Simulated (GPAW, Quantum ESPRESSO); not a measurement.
# Ni3Sn (Fm-3m): the Ni K absorption edge, part 3 of 4

Do two independent programs agree on the Ni K edge of Ni3Sn (Fm-3m)? The same cell and functional are run with XSpectra and with GPAW.

Quantum ESPRESSO 7.5 and GPAW 26.7.0; core-hole supercells, plane-wave PAW LDA.

So far. Step 7 (Spectrum with XCH, Ni atom 2 (Quantum ESPRESSO)): The total-energy difference is 8343.80 eV. One term is added: -28.76 eV, since the hole is spin-paired here and a spin-polarised one costs that much less in the free atom (computed apart). The photon energy is then 8315.04 eV. The tabulated edge of the element is 8333 eV. The functional leaves an error in such absolute values: in the free atom LDA prices this hole 17.6 eV below PBE (computed apart), and PBE is itself good to a few eV.

### Step 9. Ground state of the crystal (GPAW)

Level of this step: plane-wave PAW DFT, LDA, self-consistent field (GPAW).

The second program starts from its own ground state, on the same cell and functional.

File scf.py:

```python
import numpy as np
from ase import Atoms
from ase.parallel import parprint, paropen
from gpaw import GPAW, PW, FermiDirac, Mixer, MixerDif, setup_paths
from gpaw.test import gen
setup_paths.insert(0, '.')
gen('Ni', name='nch1s', xcname='LDA', corehole=(1, 0, 0), write_xml=True)
from gpaw.mpi import world
world.barrier()

atoms = Atoms('SnNi3',
    cell=[[0, 2.99, 2.99],
     [2.99, 0, 2.99],
     [2.99, 2.99, 0]],
    scaled_positions=[[0, 0, 0],
     [0.75, 0.75, 0.75],
     [0.25, 0.25, 0.25],
     [0.5, 0.5, 0.5]],
    magmoms=[0.0, 2.0, 2.0, 2.0],
    pbc=True)
atoms.calc = calc = GPAW(legacy_gpaw=True, mode=PW(500), xc='LDA', setups={1: 'nch1s'},
    kpts={'size': (7, 7, 7), 'gamma': True}, occupations=FermiDirac(0.05),
    charge=0, mixer=MixerDif(0.05, 8, 50), maxiter=150,
    convergence={'density': 0.0001}, txt='scf.txt')
energy = atoms.get_potential_energy() + calc.get_reference_energy()
ef = calc.get_fermi_level()
out = dict(energy=energy, fermi=ef, forces=atoms.get_forces().tolist(), magmoms=atoms.get_magnetic_moments().tolist())
parprint(f'all-electron energy {energy:.4f} eV, Fermi level {ef:.4f} eV')
ev = np.array([[calc.get_eigenvalues(k, s) for k in range(len(calc.get_ibz_k_points()))] for s in range(calc.get_number_of_spins())])
out['homo'], out['lumo'], out['counts'] = ev[ev < ef].max(), ev[ev > ef].min(), sorted(set((ev < ef).sum((0, 2)).tolist()))
out['filled'] = (ev[:, 0] < ef).sum(1).tolist()
import json
with paropen('out.json', 'w') as f:
    json.dump(out, f)
```

Launch:

```console
OMP_NUM_THREADS=1 mpirun -n 4 gpaw python scf.py
```

Numbers of over 12 decimals in the logs are rounded to 6 here.

What it wrote:

```text
Input parameters:
  convergence: {density: 0.0001}
  kpts: {gamma: True,
         size: (7, 7, 7)}
  maxiter: 150
  mixer: {backend: pulay,
          beta: 0.05,
          method: difference,
          nmaxold: 8,
          weight: 50}
  mode: {ecut: 500.0,
         name: pw}
  occupations: {fixmagmom: False,
                name: fermi-dirac,
                width: 0.05}
  setups: {1: nch1s}

Initialize ...

[...]
*s    :     0.784720
3p(6) :    -2.618967     0.052480
4p(0) :    -0.049170     1.003908
3d(8) :    -0.335915     0.225674
*d    :     0.664085
--------------------------------

Diagonalizing with gridspacing h=0.050

state   all-electron     PAW
-------------------------------
4s:      -0.215280    -0.215531
3p:      -2.618967    -2.619713
3d:      -0.335915    -0.336667
*f:                    0.071842
-------------------------------
all-electron energy -291797.8216 eV, Fermi level 8.6294 eV
[key lines of the parts left out:]
Converged after 18 iterations.
Dipole moment: (0.000000, 0.000000, 0.000000) |e|*Ang
Free energy:    -30.459019
Fermi level: 8.62943
```

The mesh shows no gap, so the system is treated as a metal and the core electron is put at the Fermi level (neutral cell).

### Step 10. Spectrum without a core hole, Ni atom 2 (GPAW)

Without a hole the spectrum is the empty density of states of the right symmetry on the absorber, weighted by matrix elements. It needs only the small cell and serves as the baseline. The data set with a hole of occupation 0 only carries the core orbital.

File xas.py:

```python
import numpy as np
from ase import Atoms
from ase.parallel import parprint, paropen
from gpaw import GPAW, PW, FermiDirac, Mixer, MixerDif, setup_paths
from gpaw.test import gen
setup_paths.insert(0, '.')
gen('Ni', name='nch1s', xcname='LDA', corehole=(1, 0, 0), write_xml=True)
from gpaw.mpi import world
world.barrier()

atoms = Atoms('SnNi3',
    cell=[[0, 2.99, 2.99],
     [2.99, 0, 2.99],
     [2.99, 2.99, 0]],
    scaled_positions=[[0, 0, 0],
     [0.75, 0.75, 0.75],
     [0.25, 0.25, 0.25],
     [0.5, 0.5, 0.5]],
    magmoms=[0.0, 2.0, 2.0, 2.0],
    pbc=True)
atoms.calc = calc = GPAW(legacy_gpaw=True, mode=PW(500), xc='LDA', setups={1: 'nch1s'},
    kpts={'size': (10, 10, 10), 'gamma': True}, occupations=FermiDirac(0.1),
    charge=0, mixer=MixerDif(0.05, 8, 50), maxiter=150,
    convergence={'density': 0.0001}, txt='scf.txt')
energy = atoms.get_potential_energy() + calc.get_reference_energy()
ef = calc.get_fermi_level()
out = dict(energy=energy, fermi=ef, forces=atoms.get_forces().tolist(), magmoms=atoms.get_magnetic_moments().tolist())
parprint(f'all-electron energy {energy:.4f} eV, Fermi level {ef:.4f} eV')
ev = np.array([[calc.get_eigenvalues(k, s) for k in range(len(calc.get_ibz_k_points()))] for s in range(calc.get_number_of_spins())])
out['homo'], out['lumo'], out['counts'] = ev[ev < ef].max(), ev[ev > ef].min(), sorted(set((ev < ef).sum((0, 2)).tolist()))
out['filled'] = (ev[:, 0] < ef).sum(1).tolist()

from ase.units import Ha
from gpaw.xas import dipole_matrix_elements
nb = int(calc.get_number_of_electrons() / 2) + 50
top = nb
nscf = calc.fixed_density(kpts={'size': (6, 6, 6), 'gamma': True},
    convergence={'eigenstates': 1.0}, txt='nscf.txt')
nscf.diagonalize_full_hamiltonian(nbands=nb)
cell = atoms.cell.array
ops = [cell.T @ U.T @ np.linalg.inv(cell.T) for U in nscf.wfs.kd.symmetry.op_scc]
E = np.arange(-25, 34, 0.1)
fwhm = np.interp(E, [4, 25], [1.44, 3.5])
Y, X, zero, highest = 0, 0, 1e9, 1e9
for spin in range(nscf.get_number_of_spins()):
    wfs = nscf.wfs
    A = dipole_matrix_elements(wfs.setups[1])
    eps = np.zeros((wfs.kd.nibzkpts, nb))
    d = np.zeros((3, A.shape[1], wfs.kd.nibzkpts, nb), complex)
    for kpt in wfs.kpt_u:
        if kpt.s == spin and 1 in kpt.P_ani:
            eps[kpt.k] = kpt.eps_n * Ha
            d[:, :, kpt.k] = (kpt.weight * wfs.nspins / 2) ** 0.5 * np.inner(A, kpt.P_ani[1])
    world.sum(eps)
    world.sum(d)
    T = np.einsum('amkn,bmkn->abkn', d, d.conj()).real
    T = sum(np.einsum('ai,ijkn,bj->abkn', R, T, R) for R in ops) / len(ops)
    empty = eps > ef
    zero, highest = min(zero, eps[empty].min()), min(highest, eps[:, top - 1].min())
    lines = [(eps, T, empty)] if spin == 0 else lines + [(eps, T, empty)]
for eps, T, empty in lines:
    f = np.einsum('aakn->akn', T).reshape(3, -1)
    x = eps.ravel() - zero
    w = np.interp(x, E, fwhm) / 2.35482
    g = np.exp(-0.5 * ((E[:, None] - x) / w) ** 2) / (w * (2 * np.pi) ** 0.5)
    Y = Y + (f * empty.ravel()) @ g.T
    X = X + (f * ~empty.ravel()) @ g.T
out.update(E=E.round(2).tolist(), xas=Y.tolist(), xes=X.tolist(), zero=zero, valid=highest - zero, nk=len(eps), nb=nb)
for i in range(0, len(E), 10):
    parprint(f'{E[i]:7.2f}', *(f'{v:10.3e}' for v in Y[:, i]))
import json
with paropen('out.json', 'w') as f:
    json.dump(out, f)
```

Launch:

```console
OMP_NUM_THREADS=1 mpirun -n 4 gpaw python xas.py
```

What it wrote:

```text
Input parameters:
  convergence: {density: 0.0001}
  kpts: {gamma: True,
         size: (10, 10, 10)}
  maxiter: 150
  mixer: {backend: pulay,
          beta: 0.05,
          method: difference,
          nmaxold: 8,
          weight: 50}
  mode: {ecut: 500.0,
         name: pw}
  occupations: {fixmagmom: False,
                name: fermi-dirac,
                width: 0.1}
  setups: {1: nch1s}

Initialize ...

[...]
4s:      -0.215280    -0.215531
3p:      -2.618967    -2.619713
3d:      -0.335915    -0.336667
*f:                    0.071842
-------------------------------
all-electron energy -291797.8105 eV, Fermi level 8.6649 eV
 -25.00 5.958e-254 5.958e-254 5.958e-254
 -24.00 3.321e-244 3.321e-244 3.321e-244
 -23.00 1.177e-234 1.177e-234 1.177e-234
 -22.00 2.656e-225 2.656e-225 2.656e-225
[...]
32.00  4.643e-07  4.643e-07  4.643e-07
  33.00  4.431e-07  4.431e-07  4.431e-07
[key lines of the parts left out:]
Converged after 14 iterations.
Dipole moment: (0.000000, 0.000000, 0.000000) |e|*Ang
Free energy:    -30.489253
Fermi level: 8.66485
```

The Ni K spectrum, Ni atom 2, no core hole (energy from the lowest empty level; intensity scaled to a mean of 1 over the first 20 eV):

```csv
E (eV),intensity
-2.0,0.00
-1.0,0.04
0.0,0.27
1.0,0.41
2.0,0.35
3.0,0.43
4.0,0.58
5.0,0.87
6.0,0.93
7.0,0.80
8.0,1.16
9.0,1.16
10.0,0.86
11.0,1.06
12.0,1.41
13.0,1.43
14.0,1.49
15.0,1.78
16.0,1.76
17.0,1.29
18.0,0.85
19.0,0.75
20.0,0.84
21.0,0.90
22.0,0.93
23.0,0.97
24.0,0.97
25.0,0.93
26.0,0.87
27.0,0.83
28.0,0.87
29.0,0.99
30.0,1.14
31.0,1.27
32.0,1.32
```

Main maxima below 30 eV (height): 1.2 eV (0.42), 5.6 eV (0.98), 8.5 eV (1.24), 12.5 eV (1.45), 15.5 eV (1.84) and 23.5 eV (0.98). 

The same matrix elements for filled bands give the Ni K emission of Ni atom 2 (ground-state approximation; energy from the lowest empty level, largest value 1):

```csv
E (eV),emission
-24.00,0.00
-23.25,0.00
-22.50,0.00
-21.75,0.03
-21.00,0.04
-20.25,0.01
-19.50,0.00
-18.75,0.00
-18.00,0.00
-17.25,0.00
-16.50,0.00
-15.75,0.00
-15.00,0.00
-14.25,0.00
-13.50,0.00
-12.75,0.00
-12.00,0.00
-11.25,0.01
-10.50,0.05
-9.75,0.14
-9.00,0.29
-8.25,0.27
-7.50,0.10
-6.75,0.12
-6.00,0.30
-5.25,0.37
-4.50,0.55
-3.75,0.85
-3.00,0.97
-2.25,0.97
-1.50,0.62
-0.75,0.31
0.00,0.14
0.75,0.03
1.50,0.00
2.25,0.00
3.00,0.00
```

Emission maxima: -8.6 eV (0.31) and -2.6 eV (1.00).

### Step 11. Supercell without a hole, the energy reference (GPAW)

Total energies of two programs can't be mixed, so the cell and mesh of GPAW's hole run get a reference energy of their own.

scf.py, as its differences from that of step 9:

```diff
@@ -10,14 +10,26 @@
 
-atoms = Atoms('SnNi3',
-    cell=[[0, 2.99, 2.99],
-     [2.99, 0, 2.99],
-     [2.99, 2.99, 0]],
+atoms = Atoms('Sn4Ni12',
+    cell=[[0, -5.98, 0],
+     [-5.98, 0, 0],
+     [0, 0, -5.98]],
     scaled_positions=[[0, 0, 0],
+     [0.5, 0, 0.5],
+     [0, 0.5, 0.5],
+     [0.5, 0.5, 0],
+     [0.25, 0.25, 0.25],
+     [0.75, 0.25, 0.75],
+     [0.25, 0.75, 0.75],
+     [0.75, 0.75, 0.25],
      [0.75, 0.75, 0.75],
-     [0.25, 0.25, 0.25],
-     [0.5, 0.5, 0.5]],
-    magmoms=[0.0, 2.0, 2.0, 2.0],
+     [0.25, 0.75, 0.25],
+     [0.75, 0.25, 0.25],
+     [0.25, 0.25, 0.75],
+     [0.5, 0.5, 0.5],
+     [0, 0.5, 0],
+     [0.5, 0, 0],
+     [0, 0, 0.5]],
+    magmoms=[0.0, 0.0, 0.0, 0.0, 2.0, 2.0, 2.0, 2.0, 2.0, 2.0, 2.0, 2.0, 2.0, 2.0, 2.0, 2.0],
     pbc=True)
-atoms.calc = calc = GPAW(legacy_gpaw=True, mode=PW(500), xc='LDA', setups={1: 'nch1s'},
-    kpts={'size': (7, 7, 7), 'gamma': True}, occupations=FermiDirac(0.05),
+atoms.calc = calc = GPAW(legacy_gpaw=True, mode=PW(500), xc='LDA', setups={4: 'nch1s'},
+    kpts={'size': (3, 3, 3), 'gamma': True}, occupations=FermiDirac(0.1),
     charge=0, mixer=MixerDif(0.05, 8, 50), maxiter=150,
```

Launch:

```console
OMP_NUM_THREADS=1 mpirun -n 4 gpaw python scf.py
```

What it wrote:

```text
Input parameters:
  convergence: {density: 0.0001}
  kpts: {gamma: True,
         size: (3, 3, 3)}
  maxiter: 150
  mixer: {backend: pulay,
          beta: 0.05,
          method: difference,
          nmaxold: 8,
          weight: 50}
  mode: {ecut: 500.0,
         name: pw}
  occupations: {fixmagmom: False,
                name: fermi-dirac,
                width: 0.1}
  setups: {4: nch1s}

Initialize ...

[...]
*s    :     0.784720
3p(6) :    -2.618967     0.052480
4p(0) :    -0.049170     1.003908
3d(8) :    -0.335915     0.225674
*d    :     0.664085
--------------------------------

Diagonalizing with gridspacing h=0.050

state   all-electron     PAW
-------------------------------
4s:      -0.215280    -0.215531
3p:      -2.618967    -2.619713
3d:      -0.335915    -0.336667
*f:                    0.071842
-------------------------------
all-electron energy -1167191.2981 eV, Fermi level 8.7472 eV
[key lines of the parts left out:]
Converged after 15 iterations.
Dipole moment: (-0.000000, -0.000000, -0.000000) |e|*Ang
Free energy:   -121.986992
Fermi level: 8.74716
```

Reference energy: -1167191.298 eV with the cores included.

(Continued in part 4 of 4.)

[Banner, clock and machine lines of the logs are left out without a mark of their own.]

[Logs are printed without paths, hosts, clocks, repeated set-up lines and the standing remarks that a program may print on its own settings, such as how far it seeks lower states.]

[Hosts, paths, dates, database ids (printed as entryN), source tags and the programs' standing remarks are cut or masked in the printed files.]

[Lists of maxima count a maximum above −3 eV only where it reaches 4 % of the highest in the window and stands out from its surroundings by 2 % of it (1.5 % where it reaches 55 %); shoulders and weaker maxima are passed over, and of the rest the first, up to two pre-edge ones and the few strongest are named.]
